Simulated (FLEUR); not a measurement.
# How the functional moves the magnetism of GaFe3, part 2 of 3

Two starts of GaFe3 are run at each set of the functional. What moves?

FLEUR MaX-R8.1; several functionals; all-electron FLAPW, Dirac cores, scalar-relativistic bands.

So far, largest spin moment in the muffin-tin sphere (μB): step 2 (rung 1 (LDA (VWN)), start ferro +++, LDA LAPW, FLEUR) 2.39; step 3 (ferrimagnetic, start moments [0.0, 2.8, 2.8, -2.8] μB, LDA LAPW, FLEUR) 2.07; step 4 (PBE LAPW) 2.44.

**5. Set 2 (PBE), start ferri ++-**

Level of this step: PBE; all-electron FLAPW, Dirac cores, scalar-relativistic bands (FLEUR).

inp.xml reads:

```
<?xml version="1.0" encoding="UTF-8" standalone="no"?>
<fleurInput fleurInputVersion="0.39">
   <comment>
      GaFe3
   </comment>
   <calculationSetup>
      <cutoffs Kmax="3.6" Gmax="14.4" GmaxXC="14.4" numbands="0"/>
      <scfLoop itmax="90" minDistance="0.00002" maxIterBroyd="15" imix="Anderson" alpha="0.05" precondParam="0.0" spinf="2.0" sdNocoIR="T"/>
      <coreElectrons ctail="T" frcor="F" kcrel="0" coretail_lmax="0"/>
      <xcFunctional name="pbe" relativisticCorrections="F"/>
      <magnetism jspins="2"/>
      <soc l_soc="F" theta="0.0" phi="0.0" spav="F"/>
      <expertModes spex="0" secvar="F"/>
      <geometryOptimization l_f="F" forcealpha="1.0" forcemix="BFGS" epsdisp="0.00001" epsforce="0.00001"/>
      <ldaU l_linMix="F" mixParam="0.05" spinf="1.0"/>
   </calculationSetup>
   <cell>
      <bzIntegration valenceElectrons="61.0" mode="hist" fermiSmearingEnergy="0.00183747">
         <kPointListSelection listName="default-1"/>
         <xi:include xmlns:xi="http://www.w3.org/2001/XInclude" href="kpts.xml"> </xi:include>
      </bzIntegration>
      <xi:include xmlns:xi="http://www.w3.org/2001/XInclude" href="sym.xml"> </xi:include>
      <bulkLattice scale="1.0">
         <bravaisMatrix>
            <row-1>    6.9938763871446001     0.0000000000000000     0.0000000000000000</row-1>
            <row-2>    0.0000000000000000     6.9938763871446001     0.0000000000000000</row-2>
            <row-3>    0.0000000000000000     0.0000000000000000     6.9938763871446001</row-3>
         </bravaisMatrix>
      </bulkLattice>
   </cell>
   <atomSpecies>
      <species name="Gallium (Ga)" element="Ga" atomicNumber="31">
         <mtSphere radius="2.41" gridPoints="797" logIncrement="0.016"/>
         <atomicCutoffs lmax="10" lnonsphr="8"/>
         <electronConfig flipSpins="F">
            <coreConfig>(1s1/2) (2s1/2) (2p1/2) (2p3/2) (3s1/2) (3p1/2) (3p3/2)</coreConfig>
            <valenceConfig>(4s1/2) (3d3/2) (3d5/2) (4p1/2) (4p3/2)</valenceConfig>
            <stateOccupation state="(4p1/2)" spinUp="0.166667" spinDown="0.166667"/>
            <stateOccupation state="(4p3/2)" spinUp="0.333333" spinDown="0.333333"/>
         </electronConfig>
         <energyParameters s="4" p="4" d="3" f="4"/>
      </species>
      <species name="Iron (Fe) 2.800" element="Fe" atomicNumber="26">
         <mtSphere radius="2.41" gridPoints="797" logIncrement="0.015"/>
         <atomicCutoffs lmax="10" lnonsphr="8"/>
         <electronConfig flipSpins="F">
            <coreConfig>(1s1/2) (2s1/2) (2p1/2) (2p3/2)</coreConfig>
            <valenceConfig>(3s1/2) (3p1/2) (3p3/2) (4s1/2) (3d3/2) (3d5/2)</valenceConfig>
            <stateOccupation state="(3d3/2)" spinUp="1.4" spinDown="1.0"/>
            <stateOccupation state="(3d5/2)" spinUp="3.0" spinDown="0.6"/>
         </electronConfig>
         <energyParameters s="4" p="4" d="3" f="4"/>
         <lo type="SCLO" l="0" n="3" eDeriv="0"/>
         <lo type="SCLO" l="1" n="3" eDeriv="0"/>
      </species>
      <species name="Iron (Fe) -2.800" element="Fe" atomicNumber="26">
         <mtSphere radius="2.41" gridPoints="797" logIncrement="0.015"/>
         <atomicCutoffs lmax="10" lnonsphr="8"/>
         <electronConfig flipSpins="F">
            <coreConfig>(1s1/2) (2s1/2) (2p1/2) (2p3/2)</coreConfig>
            <valenceConfig>(3s1/2) (3p1/2) (3p3/2) (4s1/2) (3d3/2) (3d5/2)</valenceConfig>
            <stateOccupation state="(3d3/2)" spinUp="1.0" spinDown="1.4"/>
            <stateOccupation state="(3d5/2)" spinUp="0.6" spinDown="3.0"/>
         </electronConfig>
         <energyParameters s="4" p="4" d="3" f="4"/>
         <lo type="SCLO" l="0" n="3" eDeriv="0"/>
         <lo type="SCLO" l="1" n="3" eDeriv="0"/>
      </species>
   </atomSpecies>
   <atomGroups>
      <atomGroup species="Gallium (Ga)">
         <relPos label="                   1">.0000000000 .0000000000 .0000000000</relPos>
         <force calculate="T" relaxXYZ="TTT"/>
      </atomGroup>
      <atomGroup species="Iron (Fe) 2.800">
         <relPos label="                   2">.0000000000 1.000/2.000 1.000/2.000</relPos>
         <relPos label="                   3">1.000/2.000 .0000000000 1.000/2.000</relPos>
         <force calculate="T" relaxXYZ="TTT"/>
      </atomGroup>
      <atomGroup species="Iron (Fe) -2.800">
         <relPos label="                   4">1.000/2.000 1.000/2.000 .0000000000</relPos>
         <force calculate="T" relaxXYZ="TTT"/>
      </atomGroup>
   </atomGroups>
   <output dos="F" band="F" slice="F">
      <bandDOS minEnergy="-.5*Htr" maxEnergy="0.5*Htr" sigma="0.015" storeEVData="T"/>
      <plotting iplot="0" polar="F">
         <plot TwoD="T" vec1="  1.0  0.0  0.0" vec2="  0.0  1.0  0.0" vec3="  0.0  0.0  1.0" zero="  0.0  0.0  0.0" file="plot"/>
      </plotting>
      <moessbauerParams electricFieldGradient="F" isomerShift="F" coreHyperfine="F" valenceHyperfine="F"/>
   </output>
</fleurInput>
```

crystal.txt reads:

```
GaFe3
&input film=F cartesian=F /
3.70100000000  0.00000000000  0.00000000000
0.00000000000  3.70100000000  0.00000000000
0.00000000000  0.00000000000  3.70100000000
1.8897261246
1.0 1.0 1.0

4
31 0.00000000000  0.00000000000  0.00000000000
26 0.00000000000  0.50000000000  0.50000000000 : 2.800
26 0.50000000000  0.00000000000  0.50000000000 : 2.800
26 0.50000000000  0.50000000000  0.00000000000 : -2.800

&kpt div1=8 div2=8 div3=8 gamma=T /
```

Command:

```console
$ OMP_NUM_THREADS=1 inpgen -f crystal.txt > inpgen.log  # inp.xml is then edited as shown
$ OMP_NUM_THREADS=1 mpirun -n 4 fleur_MPI > fleur.log
```

Log:

```text
[banner, memory and clock lines left out]
Welcome to FLEUR        (www.flapw.de)
      MaX-Release 8.1          (www.max-centre.eu)

 ========== k-point set info ==========
 Selected k-point list: default-1
 k-point list type: mesh
 0 x 0 x 0
 Number of k points: 76

 [... set-up left out ...]
 Iteration:     1   Distance:      12.19671141 me/bohr^3
 Iteration:     2   Distance:      11.71582698 me/bohr^3
 Iteration:     3   Distance:       8.17760989 me/bohr^3
 Iteration:     4   Distance:       6.56181333 me/bohr^3
 Iteration:     5   Distance:       3.42465329 me/bohr^3
[...]
<sumOfEigenvalues value="    -3319.0791316325">
               <coreElectrons value="-3277.7205360787"/>
               <valenceElectrons value="-41.3585955538"/>
            </sumOfEigenvalues>
         [... left out ...]
            <freeEnergy value="-5762.5209345355"/>
            <extrapolationTo0K value="-5762.5202316264"/>
         </totalEnergy>
         <densityConvergence units="me/bohr^3">
            <chargeDensity spin="1" distance="0.0000082615"/>
            <chargeDensity spin="2" distance="0.0000076398"/>
            <overallChargeDensity distance="0.0000113180"/>
            <spinDensity distance="0.0000111867"/>
         </densityConvergence>
      </iteration>
```

Run time: 66 s. Hardware: 4 MPI ranks of AMD EPYC 9R14 (Zen 4), shared host; peak memory 0.36 GiB; 4.4 min of CPU time.

Read from the output:

| Item | Value |
| --- | --- |
| free energy | -156806.1829 eV |
| program's band gap on this mesh (in a metal only a level spacing) | 0.002622 eV |
| magnetization | 2.167 μB |
| final state | ferrimagnetic |
| largest moment | 2.203 μB |

This start lies +257.0 meV a seeded atom from the first, a change of +18.9 meV since set 1; its largest moment is 2.20 μB.

**6. Set 3 (PBEsol), start ferro +++**

Changes to inp.xml since step 5:

```diff
@@ -9,3 +9,3 @@
       <coreElectrons ctail="T" frcor="F" kcrel="0" coretail_lmax="0"/>
-      <xcFunctional name="pbe" relativisticCorrections="F"/>
+      <xcFunctional name="PBEs" relativisticCorrections="F"/>
       <magnetism jspins="2"/>
@@ -55,15 +55,2 @@
       </species>
-      <species name="Iron (Fe) -2.800" element="Fe" atomicNumber="26">
-         <mtSphere radius="2.41" gridPoints="797" logIncrement="0.015"/>
-         <atomicCutoffs lmax="10" lnonsphr="8"/>
-         <electronConfig flipSpins="F">
-            <coreConfig>(1s1/2) (2s1/2) (2p1/2) (2p3/2)</coreConfig>
-            <valenceConfig>(3s1/2) (3p1/2) (3p3/2) (4s1/2) (3d3/2) (3d5/2)</valenceConfig>
-            <stateOccupation state="(3d3/2)" spinUp="1.0" spinDown="1.4"/>
-            <stateOccupation state="(3d5/2)" spinUp="0.6" spinDown="3.0"/>
-         </electronConfig>
-         <energyParameters s="4" p="4" d="3" f="4"/>
-         <lo type="SCLO" l="0" n="3" eDeriv="0"/>
-         <lo type="SCLO" l="1" n="3" eDeriv="0"/>
-      </species>
    </atomSpecies>
@@ -77,5 +64,2 @@
          <relPos label="                   3">1.000/2.000 .0000000000 1.000/2.000</relPos>
-         <force calculate="T" relaxXYZ="TTT"/>
-      </atomGroup>
-      <atomGroup species="Iron (Fe) -2.800">
          <relPos label="                   4">1.000/2.000 1.000/2.000 .0000000000</relPos>
```

Changes to crystal.txt since step 5:

```diff
@@ -12,3 +12,3 @@
 26 0.50000000000  0.00000000000  0.50000000000 : 2.800
-26 0.50000000000  0.50000000000  0.00000000000 : -2.800
+26 0.50000000000  0.50000000000  0.00000000000 : 2.800
```

Log:

```text
[banner, memory and clock lines left out]
Welcome to FLEUR        (www.flapw.de)
      MaX-Release 8.1          (www.max-centre.eu)

 ========== k-point set info ==========
 Selected k-point list: default-1
 k-point list type: mesh
 0 x 0 x 0
 Number of k points: 36

 [... set-up left out ...]
 Iteration:     1   Distance:      11.18249695 me/bohr^3
 Iteration:     2   Distance:      10.66386393 me/bohr^3
 Iteration:     3   Distance:       6.85654472 me/bohr^3
 Iteration:     4   Distance:       4.05015633 me/bohr^3
 Iteration:     5   Distance:       3.53131676 me/bohr^3
[...]
<sumOfEigenvalues value="    -3316.2589983572">
               <coreElectrons value="-3274.8247818380"/>
               <valenceElectrons value="-41.4342165192"/>
            </sumOfEigenvalues>
         [... left out ...]
            <freeEnergy value="-5757.5955433977"/>
            <extrapolationTo0K value="-5757.5952857068"/>
         </totalEnergy>
         <densityConvergence units="me/bohr^3">
            <chargeDensity spin="1" distance="0.0000115015"/>
            <chargeDensity spin="2" distance="0.0000103581"/>
            <overallChargeDensity distance="0.0000189931"/>
            <spinDensity distance="0.0000108817"/>
         </densityConvergence>
      </iteration>
```

Wall time 25 s (4 MPI ranks); peak memory 0.28 GiB.

Numbers from this step:

| Quantity | Value |
| --- | --- |
| free energy | -156672.1562 eV |
| program's band gap on this mesh (in a metal only a level spacing) | 0.007223 eV |
| magnetization | 7.035 μB |
| final state | ferromagnetic, with opposed induced moments |
| largest moment | 2.428 μB |

The largest moment moves by -0.01 μB from set 2, at 0.88 times its CPU time.

**7. Set 3 (PBEsol), start ferri ++-**

Changes to inp.xml since step 6:

```diff
@@ -55,2 +55,15 @@
       </species>
+      <species name="Iron (Fe) -2.800" element="Fe" atomicNumber="26">
+         <mtSphere radius="2.41" gridPoints="797" logIncrement="0.015"/>
+         <atomicCutoffs lmax="10" lnonsphr="8"/>
+         <electronConfig flipSpins="F">
+            <coreConfig>(1s1/2) (2s1/2) (2p1/2) (2p3/2)</coreConfig>
+            <valenceConfig>(3s1/2) (3p1/2) (3p3/2) (4s1/2) (3d3/2) (3d5/2)</valenceConfig>
+            <stateOccupation state="(3d3/2)" spinUp="1.0" spinDown="1.4"/>
+            <stateOccupation state="(3d5/2)" spinUp="0.6" spinDown="3.0"/>
+         </electronConfig>
+         <energyParameters s="4" p="4" d="3" f="4"/>
+         <lo type="SCLO" l="0" n="3" eDeriv="0"/>
+         <lo type="SCLO" l="1" n="3" eDeriv="0"/>
+      </species>
    </atomSpecies>
@@ -64,2 +77,5 @@
          <relPos label="                   3">1.000/2.000 .0000000000 1.000/2.000</relPos>
+         <force calculate="T" relaxXYZ="TTT"/>
+      </atomGroup>
+      <atomGroup species="Iron (Fe) -2.800">
          <relPos label="                   4">1.000/2.000 1.000/2.000 .0000000000</relPos>
```

Changes to crystal.txt since step 6:

```diff
@@ -12,3 +12,3 @@
 26 0.50000000000  0.00000000000  0.50000000000 : 2.800
-26 0.50000000000  0.50000000000  0.00000000000 : 2.800
+26 0.50000000000  0.50000000000  0.00000000000 : -2.800
```

Log:

```text
[banner, memory and clock lines left out]
Welcome to FLEUR        (www.flapw.de)
      MaX-Release 8.1          (www.max-centre.eu)

 ========== k-point set info ==========
 Selected k-point list: default-1
 k-point list type: mesh
 0 x 0 x 0
 Number of k points: 76

 [... set-up left out ...]
 Iteration:     1   Distance:      12.61304977 me/bohr^3
 Iteration:     2   Distance:      12.08730033 me/bohr^3
 Iteration:     3   Distance:       8.06675099 me/bohr^3
 Iteration:     4   Distance:       6.35566884 me/bohr^3
 Iteration:     5   Distance:       2.69823393 me/bohr^3
[...]
<sumOfEigenvalues value="    -3316.4604411962">
               <coreElectrons value="-3274.9402643846"/>
               <valenceElectrons value="-41.5201768115"/>
            </sumOfEigenvalues>
         [... left out ...]
            <freeEnergy value="-5757.5674606512"/>
            <extrapolationTo0K value="-5757.5667229221"/>
         </totalEnergy>
         <densityConvergence units="me/bohr^3">
            <chargeDensity spin="1" distance="0.0000102903"/>
            <chargeDensity spin="2" distance="0.0000097742"/>
            <overallChargeDensity distance="0.0000093934"/>
            <spinDensity distance="0.0000177374"/>
         </densityConvergence>
      </iteration>
```

Wall time 66 s (4 MPI ranks); peak memory 0.36 GiB.

Read from the output:

* free energy: -156671.3920 eV
* program's band gap on this mesh (in a metal only a level spacing): 0.002378 eV
* magnetization: 2.155 μB
* final state: ferrimagnetic
* largest moment: 2.189 μB

This start lies +254.7 meV a seeded atom from the first, a change of -2.2 meV since set 2; its largest moment is 2.19 μB.

**8. Set 4 (revPBE), start ferro +++**

Changes to inp.xml since step 7:

```diff
@@ -9,3 +9,3 @@
       <coreElectrons ctail="T" frcor="F" kcrel="0" coretail_lmax="0"/>
-      <xcFunctional name="PBEs" relativisticCorrections="F"/>
+      <xcFunctional name="rpbe" relativisticCorrections="F"/>
       <magnetism jspins="2"/>
@@ -32,3 +32,3 @@
       <species name="Gallium (Ga)" element="Ga" atomicNumber="31">
-         <mtSphere radius="2.41" gridPoints="797" logIncrement="0.016"/>
+         <mtSphere radius="2.41" gridPoints="1033" logIncrement="0.0123"/>
          <atomicCutoffs lmax="10" lnonsphr="8"/>
@@ -43,3 +43,3 @@
       <species name="Iron (Fe) 2.800" element="Fe" atomicNumber="26">
-         <mtSphere radius="2.41" gridPoints="797" logIncrement="0.015"/>
+         <mtSphere radius="2.41" gridPoints="1033" logIncrement="0.0115"/>
          <atomicCutoffs lmax="10" lnonsphr="8"/>
@@ -50,15 +50,2 @@
             <stateOccupation state="(3d5/2)" spinUp="3.0" spinDown="0.6"/>
-         </electronConfig>
-         <energyParameters s="4" p="4" d="3" f="4"/>
-         <lo type="SCLO" l="0" n="3" eDeriv="0"/>
-         <lo type="SCLO" l="1" n="3" eDeriv="0"/>
-      </species>
-      <species name="Iron (Fe) -2.800" element="Fe" atomicNumber="26">
-         <mtSphere radius="2.41" gridPoints="797" logIncrement="0.015"/>
-         <atomicCutoffs lmax="10" lnonsphr="8"/>
-         <electronConfig flipSpins="F">
-            <coreConfig>(1s1/2) (2s1/2) (2p1/2) (2p3/2)</coreConfig>
-            <valenceConfig>(3s1/2) (3p1/2) (3p3/2) (4s1/2) (3d3/2) (3d5/2)</valenceConfig>
-            <stateOccupation state="(3d3/2)" spinUp="1.0" spinDown="1.4"/>
-            <stateOccupation state="(3d5/2)" spinUp="0.6" spinDown="3.0"/>
          </electronConfig>
@@ -77,5 +64,2 @@
          <relPos label="                   3">1.000/2.000 .0000000000 1.000/2.000</relPos>
-         <force calculate="T" relaxXYZ="TTT"/>
-      </atomGroup>
-      <atomGroup species="Iron (Fe) -2.800">
          <relPos label="                   4">1.000/2.000 1.000/2.000 .0000000000</relPos>
```

Changes to crystal.txt since step 7:

```diff
@@ -12,3 +12,3 @@
 26 0.50000000000  0.00000000000  0.50000000000 : 2.800
-26 0.50000000000  0.50000000000  0.00000000000 : -2.800
+26 0.50000000000  0.50000000000  0.00000000000 : 2.800
```

Log:

```text
[banner, memory and clock lines left out]
Welcome to FLEUR        (www.flapw.de)
      MaX-Release 8.1          (www.max-centre.eu)

 ========== k-point set info ==========
 Selected k-point list: default-1
 k-point list type: mesh
 0 x 0 x 0
 Number of k points: 36

 [... set-up left out ...]
 Iteration:     1   Distance:      10.82007494 me/bohr^3
 Iteration:     2   Distance:      10.34409228 me/bohr^3
 Iteration:     3   Distance:       7.04978564 me/bohr^3
 Iteration:     4   Distance:       4.27430867 me/bohr^3
 Iteration:     5   Distance:       4.23267992 me/bohr^3
[...]
<sumOfEigenvalues value="    -3318.8366595425">
               <coreElectrons value="-3277.6972098171"/>
               <valenceElectrons value="-41.1394497254"/>
            </sumOfEigenvalues>
         [... left out ...]
            <freeEnergy value="-5763.0733494195"/>
            <extrapolationTo0K value="-5763.0730949884"/>
         </totalEnergy>
         <densityConvergence units="me/bohr^3">
            <chargeDensity spin="1" distance="0.0000048590"/>
            <chargeDensity spin="2" distance="0.0000052444"/>
            <overallChargeDensity distance="0.0000085361"/>
            <spinDensity distance="0.0000054186"/>
         </densityConvergence>
      </iteration>
```

Run time: 30 s. Hardware: 4 MPI ranks; peak memory 0.31 GiB; 2 min of CPU time.

This step gave:

- free energy: -156821.2149 eV
- program's band gap on this mesh (in a metal only a level spacing): 0.03624 eV
- magnetization: 7.051 μB
- final state: ferromagnetic, with opposed induced moments
- largest moment: 2.452 μB

The largest moment moves by +0.02 μB from set 3, at 1.2 times its CPU time.

**9. Set 4 (revPBE), start ferri ++-**

Changes to inp.xml since step 8:

```diff
@@ -55,2 +55,15 @@
       </species>
+      <species name="Iron (Fe) -2.800" element="Fe" atomicNumber="26">
+         <mtSphere radius="2.41" gridPoints="1033" logIncrement="0.0115"/>
+         <atomicCutoffs lmax="10" lnonsphr="8"/>
+         <electronConfig flipSpins="F">
+            <coreConfig>(1s1/2) (2s1/2) (2p1/2) (2p3/2)</coreConfig>
+            <valenceConfig>(3s1/2) (3p1/2) (3p3/2) (4s1/2) (3d3/2) (3d5/2)</valenceConfig>
+            <stateOccupation state="(3d3/2)" spinUp="1.0" spinDown="1.4"/>
+            <stateOccupation state="(3d5/2)" spinUp="0.6" spinDown="3.0"/>
+         </electronConfig>
+         <energyParameters s="4" p="4" d="3" f="4"/>
+         <lo type="SCLO" l="0" n="3" eDeriv="0"/>
+         <lo type="SCLO" l="1" n="3" eDeriv="0"/>
+      </species>
    </atomSpecies>
@@ -64,2 +77,5 @@
          <relPos label="                   3">1.000/2.000 .0000000000 1.000/2.000</relPos>
+         <force calculate="T" relaxXYZ="TTT"/>
+      </atomGroup>
+      <atomGroup species="Iron (Fe) -2.800">
          <relPos label="                   4">1.000/2.000 1.000/2.000 .0000000000</relPos>
```

Changes to crystal.txt since step 8:

```diff
@@ -12,3 +12,3 @@
 26 0.50000000000  0.00000000000  0.50000000000 : 2.800
-26 0.50000000000  0.50000000000  0.00000000000 : 2.800
+26 0.50000000000  0.50000000000  0.00000000000 : -2.800
```

Log:

```text
[banner, memory and clock lines left out]
Welcome to FLEUR        (www.flapw.de)
      MaX-Release 8.1          (www.max-centre.eu)

 ========== k-point set info ==========
 Selected k-point list: default-1
 k-point list type: mesh
 0 x 0 x 0
 Number of k points: 76

 [... set-up left out ...]
 Iteration:     1   Distance:      11.71701920 me/bohr^3
 Iteration:     2   Distance:      11.26883072 me/bohr^3
 Iteration:     3   Distance:       7.90068236 me/bohr^3
 Iteration:     4   Distance:       5.66562638 me/bohr^3
 Iteration:     5   Distance:       3.38553637 me/bohr^3
[...]
<sumOfEigenvalues value="    -3319.0309713962">
               <coreElectrons value="-3277.8065188728"/>
               <valenceElectrons value="-41.2244525234"/>
            </sumOfEigenvalues>
         [... left out ...]
            <freeEnergy value="-5763.0443531505"/>
            <extrapolationTo0K value="-5763.0436591842"/>
         </totalEnergy>
         <densityConvergence units="me/bohr^3">
            <chargeDensity spin="1" distance="0.0000056482"/>
            <chargeDensity spin="2" distance="0.0000056992"/>
            <overallChargeDensity distance="0.0000076163"/>
            <spinDensity distance="0.0000084117"/>
         </densityConvergence>
      </iteration>
```

Elapsed: 70 s, on 4 MPI ranks; peak memory 0.32 GiB; 4.7 min of CPU time.

This step gave:

```
free energy                                                       : -156820.4258 eV
program's band gap on this mesh (in a metal only a level spacing) : 0.003437 eV
magnetization                                                     : 2.203 μB
final state                                                       : ferrimagnetic
largest moment                                                    : 2.243 μB
```

This start lies +263.0 meV a seeded atom from the first, a change of +8.3 meV since set 3; its largest moment is 2.24 μB.

(Continued in part 3 of 3.)

[Logs and program files are shortened in this print: banners, set-up blocks, solver, clock and traceback lines can be left out without a mark of their own.]

[Logs are printed without paths, hosts, clocks, repeated set-up lines and the standing remarks that a program may print on its own settings, such as how far it seeks lower states.]

[Hosts, paths, dates, database ids (printed as entryN), source tags and the programs' standing remarks are cut or masked in the printed files.]

[Where a cell is said to come from a database of computed structures, the database is the Materials Project.]
